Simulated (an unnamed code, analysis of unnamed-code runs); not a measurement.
**V_Br (+1) in a 128-atom cell of LiBr (Fm-3m)**

How does the lattice of LiBr (Fm-3m) respond to V_Br at charge +1, and which states lie at the filling edge? The model is a cell of 128 host atoms with 1 Br taken out.

Calculated with the unnamed code; plane-wave PAW DFT, PBE; relaxation and single points of a defect supercell at fixed charge in a uniform background.

## 1. The structure

The cell holds 127 atoms: 64 Li and 63 Br. Its edges and angles: a = 15.581 Å, b = 15.581 Å, c = 15.581 Å, α = 60.0°, β = 60.0°, γ = 60.0°. It derives from LiBr (space group Fm-3m). Nearest the centre at fractional (0.375, 0.375, 0.625): Li46 at 2.75 Å, Li52 at 2.75 Å, Li54 at 2.75 Å, Li78 at 2.75 Å, Li76 at 2.75 Å, Li84 at 2.75 Å, Br40 at 3.90 Å, Br14 at 3.90 Å. The cell carries charge +1.

Screening for the image-charge correction: ε∞ = 3.56, ε0 = 12.63, from a response run on this crystal (DFPT, PBEsol) at that run's own cell.

The cell's shortest repeat is 15.6 Å.

## 2. Relaxing the atoms, PBE

Random displacements of about 0.05 Å break the site symmetry at the start, so that the relaxation can reach a distorted minimum if there is one. Forces are taken at the zone centre alone. The cell holds 1 electron fewer than the neutral one, with a uniform background that keeps it neutral on the whole.

The input, qp1.relax_smeared/input.yaml:

```yaml
crystal:
  lattice:
    - [0.0, 2.75444022, 2.75444022]
    - [2.75444022, 0.0, 2.75444022]
    - [2.75444022, 2.75444022, 0.0]
  atoms:
    - { symbol: Li, position: [0.0, 0.0, 0.0] }
    - { symbol: Br, position: [0.5, 0.5, 0.5] }
  supercell: [4, 4, 4]
  defects: [{ vacancy: 45 }]
total_charge: 1
basis:
  ecutwfc: 420
  xc_grid: 2
hamiltonian:
  xc: pbe
kpoints:
  mp_grid: { grid: [1, 1, 1] }
scf:
  occupations: { method: fermi_dirac, width: 0.01 }
  max_iter: 80
output:
  forces: true
  charged_corrections: { epsilon: 3.56, static_epsilon: 12.63 }
relax:
  f_tol: 0.01
  max_steps: 80
  random_displacement: { amplitude: 0.05, seed: 7 }
checkpoint:
  write: "../qp1.relax_smeared.run"
  compress: false
  write_wavefunctions: true
  write_every: 100000
```

The run is started by

```
$ dft run input.yaml --threads 4 --pin off --max-ram 7536MiB --backend cpu --events-out ev --progress --plain --runs-dir out
```

Numbers of over 12 decimals in the logs are rounded to 6 here.

The log of the run:

```text
[... repeated set-up lines and file paths are left out, and long positions are rounded to six places ...]
Engine: dft, x86_64-unknown-linux-gnu
Pseudopotentials: kind: paw
Pseudopotential: Li, paw, valence charge 3, recommended cutoff 420 eV (normal), Li.paw
Pseudopotential: Br, paw, valence charge 7, recommended cutoff 420 eV (normal), Br.paw
Functional definition: PBE
  parameter kappa = 0.804
  parameter beta = 0.066725
  exchange = pbe_x(kappa = kappa, mu = beta*pi^2/3)
  correlation = pbe_c(beta = beta)
Crystal: 127 atoms, lattice volume = 2674.915 Å³
Basis set: ecut = 420 eV, 52201 PW (Γ), exchange–correlation on 216×216×216 points (8 copies of the dense FFT grid, shifted against one another)
Bands: 443, of which v1, the nominal top of the filled ones, is band 316 counted from 1 (315 counted from 0)
Symmetry: 1 space group operations
k-points: 1
Non-local potential: Li, projectors of the file, l = 0: 3, l = 1: 2, l = 2: 1
Non-local potential: Br, projectors of the file, l = 0: 2, l = 1: 2, l = 2: 2
PAW form: soft (Blöchl's): semilocal exchange-correlation on the pseudo side does not see the compensation charge
PAW one-centre angular grid: Li, 110 points (default); XC on 64 Gauss nodes
PAW one-centre angular grid: Br, 110 points (default); XC on 64 Gauss nodes
Initial density: superposition of atomic densities (neutral atoms scaled as one to the charged cell's electrons: chi_scale 0, normalization atom), corrected by the library's trained network
Initial wavefunctions: pseudopotential atomic-orbital guess
Functional: x = pbe(κ = 0.804, μ = 0.219515), c = pbe(β = 0.066725)
SCF iter   1: F=—  HF=-188638.590005 eV  |F-HF|=—  |Δ(HF+E_count)|=         —  Δρ=1.02e-3  dr2=1.38e-1  ethr=1.77e-3  ⟨swp⟩=9.0  Hψ=2243  notcnv=0  defer=72
preconditioner: auto → Resta (q_TF=auto, 2.145 Å⁻¹)  ε∞=2.9  [insulator: Δε(μ)=3.259 eV  Ē_g=11.748 eV  σ=0.010 eV  W_gap=1.00  n_scr=458 (ndim 8)  ℏωp=16.1 eV  f_vac=0.005  D(μ)=0.00/eV (n_scr^D=0)  ε∞_Penn≈2.9]
SCF iter   2: F=—  HF=-188638.577582 eV  |F-HF|=—  |Δ(HF+E_count)|=   1.24e-2  Δρ=5.70e-4  dr2=3.80e-2  ethr=2.18e-5  ⟨swp⟩=3.0  Hψ=715  notcnv=0  defer=118
SCF iter   3: F=—  HF=-188638.579801 eV  |F-HF|=—  |Δ(HF+E_count)|=   2.22e-3  Δρ=2.15e-4  dr2=5.74e-3  ethr=6.01e-6  ⟨swp⟩=3.0  Hψ=524  notcnv=0  defer=118
SCF iter   4: F=—  HF=-188638.585962 eV  |F-HF|=—  |Δ(HF+E_count)|=   6.16e-3  Δρ=6.17e-5  dr2=2.59e-4  ethr=9.08e-7  ⟨swp⟩=4.0  Hψ=653  notcnv=0  defer=118
SCF iter   5: F=—  HF=-188638.587492 eV  |F-HF|=—  |Δ(HF+E_count)|=   1.53e-3  Δρ=1.53e-5  dr2=1.58e-5  ethr=4.09e-8  ⟨swp⟩=3.0  Hψ=951  notcnv=0  defer=118
SCF iter   6: F=-188638.587539 eV  HF=-188638.587537 eV  |F-HF|=1.22e-6  |Δ(HF+E_count)|=   4.57e-5  Δρ=5.33e-6  dr2=1.36e-6  ethr=3.96e-10  ⟨swp⟩=5.0  Hψ=1317  notcnv=0
SCF 1 converged in 6 iterations: F = -188638.587539 eV  dr2 = 1.36e-6
  greatest PAW one-centre occupation: 1.000 electrons in one spin orbital (limit 2), on the Li atom at site 77 (counted from 0), in its partial waves of l = 0
relax step   1: F+E_penalty+E_count = -188638.58753861 eV  Δ(F+E_penalty+E_count) = +0.000e0 eV  max|allowed force component| = 6.961e-1 eV/Å  Δτ_max = 0.0000 Å  (6 SCF iters, dr2 threshold 2.50e-6 eV, accepted)
[... the SCF cycles and remarks between the steps are left out from here to the last step ...]
relax step   2: F+E_penalty+E_count = -188639.54062672 eV  Δ(F+E_penalty+E_count) = -9.531e-1 eV  max|allowed force component| = 1.916e-1 eV/Å  Δτ_max = 0.1949 Å  (5 SCF iters, dr2 threshold 3.03e-5 eV, accepted)
relax step   3: F+E_penalty+E_count = -188639.64361093 eV  Δ(F+E_penalty+E_count) = -1.030e-1 eV  max|allowed force component| = 1.452e-1 eV/Å  Δτ_max = 0.2000 Å  (6 SCF iters, dr2 threshold 2.29e-6 eV, accepted)
relax step   4: F+E_penalty+E_count = -188639.67929907 eV  Δ(F+E_penalty+E_count) = -3.569e-2 eV  max|allowed force component| = 1.279e-2 eV/Å  Δτ_max = 0.0752 Å  (6 SCF iters, dr2 threshold 1.60e-6 eV, accepted)
SCF iter   1: F=—  HF=-188639.678579 eV  |F-HF|=—  |Δ(HF+E_count)|=         —  Δρ=1.08e-4  dr2=2.64e-4  ethr=7.16e-7  ⟨swp⟩=5.0  Hψ=917  notcnv=0  defer=121
SCF iter   2: F=—  HF=-188639.678609 eV  |F-HF|=—  |Δ(HF+E_count)|=   2.95e-5  Δρ=5.68e-5  dr2=6.89e-5  ethr=4.17e-8  ⟨swp⟩=1.0  Hψ=510  notcnv=0  defer=121
SCF iter   3: F=—  HF=-188639.679547 eV  |F-HF|=—  |Δ(HF+E_count)|=   9.38e-4  Δρ=6.05e-6  dr2=1.27e-6  ethr=1.09e-8  ⟨swp⟩=2.0  Hψ=505  notcnv=0  defer=121
SCF iter   4: F=-188639.679547 eV  HF=-188639.679547 eV  |F-HF|=4.77e-8  |Δ(HF+E_count)|=   2.34e-7  Δρ=1.55e-6  dr2=5.54e-8  ethr=1.58e-11  ⟨swp⟩=4.0  Hψ=1331  notcnv=0
SCF 5 converged in 4 iterations: F = -188639.679547 eV  dr2 = 5.54e-8
relax step   5: F+E_penalty+E_count = -188639.67954721 eV  Δ(F+E_penalty+E_count) = -2.481e-4 eV  max|allowed force component| = 6.000e-4 eV/Å  Δτ_max = 0.0040 Å  (4 SCF iters, accepted)
NSCF: frozen V_eff on 1 k-points
the band table was solved once a step of the walk had ended and its energy, with any forces and stress, was formed, with the checks that follow a solve (2308 applications of the Hamiltonian). They found nothing against the state; [...]
SCF converged after 4 iterations
Free energy (F): -188639.679547 eV
Harris-Foulkes:  -188639.679547 eV  (|F-HF|=4.77e-8)
Internal energy: -188639.679547 eV  (E = F + TS)
E sigma→0 (E₀):  -188639.679547 eV
Fermi energy:    4.246052 eV
--- Per-component energies (eV) ---
  E_band       = -6589.459735
  E_kinetic    = 9817.962383
  E_local      = -20360.917986  (includes V_loc(G=0)·N_el)
  E_nonlocal   = 2302.285179
  E_hartree    = 5327.248194
  E_xc         = -17387.524470
  E_vxc        = -7457.477546  (∫ρ·V_xc dr)
  E_paw        = -142880.849333  (= ΣΔE_a)
  E_vpaw       = -1545.812010  (= ΣTr[D̂ρ^β])
  E_aug_tail   = 0.000236  (compensation charges beyond the density's cutoff)
  E_ewald      = -25457.883751
  E_smearing   = -0.000000  (= −TS)
  E_closure    = -0.000000  (closes the sum)
  E_deformation_potential = 10.418696  (in the stress; not in F)
  Σ components = -188639.679547   (vs F -188639.679547, Δ=0.00e0)
--- Forces (eV/Å), atoms counted from 1 ---
  atom   1  Li    -0.00009741     0.00011205    -0.00040212
  atom   2  Br     0.00002909     0.00002199     0.00003665
  [... 43 atoms left out ...]
  atom  46  Li     0.00030209     0.00019785     0.00009428
  atom  47  Br     0.00018027     0.00024517    -0.00005650
  [... 4 atoms left out ...]
  atom  52  Li    -0.00029878     0.00022450     0.00004441
  atom  53  Br     0.00011883     0.00002005    -0.00001007
  atom  54  Li    -0.00029858    -0.00049865    -0.00042732
  [... 14 atoms left out ...]
  atom  69  Br    -0.00017802    -0.00015188    -0.00000933
  [... 5 atoms left out ...]
  atom  75  Br     0.00005271    -0.00014000     0.00024807
  atom  76  Li     0.00012180    -0.00015414    -0.00019157
  [... 1 atom left out ...]
  atom  78  Li    -0.00020598     0.00001667     0.00012541
  [... 5 atoms left out ...]
  atom  84  Li    -0.00007661     0.00028585    -0.00013482
  [... 43 atoms left out ...]
  max |Σ_I F_I| component: 1.84e-4 eV/Å
--- Charged-cell corrections in eV (Makov–Payne, q = +1.000 e, ε = 12.630) ---
  F (periodic)     = -188639.679547  (uncorrected; the corrections below are reported, never added to it)
  E_corr1          = +0.118610  (monopole, q²α_M/2εL)
  F Makov-Payne    = -188639.560937  (F + E_corr1; no measured alignment; for a localised charge, not one spread in a band: unchecked)
  no potential alignment in this run, which stands beside a crystal: run the host's input off dft write-host-input, and read the two finished runs by dft place-levels (neither reads a slab, a wire or a sheet, whose cell leaves a vacuum)
--- Band table (eV) ---
  k-point 0: bands = ["-42.5132", "-42.5132", "-42.5132", "-42.5131", [... 435 left out ...] "10.7151", "10.7154", "10.7154", "10.7154"]
--- Relaxed structure (5 steps of the walk, 5 accepted, 0 SCFs on fresh bases) ---
  F+E_penalty+E_count = -188639.67954721 eV   max|allowed force component| = 6.000e-4 eV/Å
  atoms:
    - { symbol: Li, position: [-0.001586, -0.001402, 0.001531] }
    - { symbol: Br, position: [0.125317, 0.125453, 0.123935] }
    [... 43 atoms left out ...]
    - { symbol: Li, position: [0.235875, 0.236002, 0.764061] }
    - { symbol: Br, position: [0.374950, 0.375102, 0.869378] }
    [... 4 atoms left out ...]
    - { symbol: Li, position: [0.235836, 0.514206, 0.485949] }
    - { symbol: Br, position: [0.374962, 0.619501, 0.625000] }
    - { symbol: Li, position: [0.235927, 0.514187, 0.764107] }
    [... 14 atoms left out ...]
    - { symbol: Br, position: [0.619352, 0.130688, 0.625036] }
    [... 5 atoms left out ...]
    - { symbol: Br, position: [0.619330, 0.375076, 0.380643] }
    - { symbol: Li, position: [0.514069, 0.236003, 0.485926] }
    [... 1 atom left out ...]
    - { symbol: Li, position: [0.514010, 0.236022, 0.764118] }
    [... 5 atoms left out ...]
    - { symbol: Li, position: [0.514010, 0.514203, 0.485911] }
    [... 43 atoms left out ...]
```

Run time: 38 s. Hardware: 4 threads of AMD EPYC 9R45, shared host; peak memory 3.6 GiB; 2.4 min of CPU time.

Relaxation path:

| step | energy less that of the first step (eV) | largest force component (eV/Å) |
| --- | --- | --- |
| 1 | 0.0000 | 0.6961 |
| 2 | -0.9531 | 0.1916 |
| 3 | -1.0561 | 0.1452 |
| 4 | -1.0918 | 0.0128 |
| 5 | -1.0920 | 0.0006 |

The atoms that moved most (Å, from the sites as typed, ahead of the random displacement):

| atom | dx | dy | dz | length |
| --- | --- | --- | --- | --- |
| Li54 | 0.311 | 0.001 | 0.001 | 0.311 |
| Li52 | 0.001 | -0.311 | 0.000 | 0.311 |
| Li76 | -0.310 | 0.000 | 0.000 | 0.310 |
| Li46 | 0.000 | 0.000 | -0.310 | 0.310 |
| Li84 | 0.000 | -0.001 | 0.310 | 0.310 |
| Li78 | 0.000 | 0.310 | 0.000 | 0.310 |
| Br47 | -0.062 | -0.062 | 0.000 | 0.088 |
| Br75 | 0.062 | 0.000 | -0.062 | 0.088 |

The largest force component ends at 0.0006 eV/Å, within the tolerance of 0.01 eV/Å. The energy fell by 1.09 eV, counted from the randomly displaced start.

Neighbours of the ideal centre at the end:

| atom | distance (Å) |
| --- | --- |
| Li76 | 3.064 |
| Li46 | 3.064 |
| Li78 | 3.064 |
| Li84 | 3.065 |
| Li52 | 3.065 |
| Li54 | 3.066 |
| Br38 | 3.807 |
| Br69 | 3.807 |
| Br75 | 3.807 |
| Br40 | 3.807 |
| Br14 | 3.808 |
| Br44 | 3.808 |
| Br77 | 3.808 |
| Br47 | 3.808 |
| Br51 | 3.808 |
| Br16 | 3.809 |

[end of part 1 of 2]

[Logs are printed without paths, hosts, clocks, repeated set-up lines and the standing remarks that a program may print on its own settings, such as how far it seeks lower states.]

[Hosts, paths, dates, database ids (printed as entryN), source tags and the programs' standing remarks are cut or masked in the printed files.]

[A defect's name tells the site on which it was built; relaxed atoms can leave that site.]

[For some hosts the program warned that the k-mesh of the response run may be too coarse for force constants and the static dielectric constant; such warnings are not shown here.]
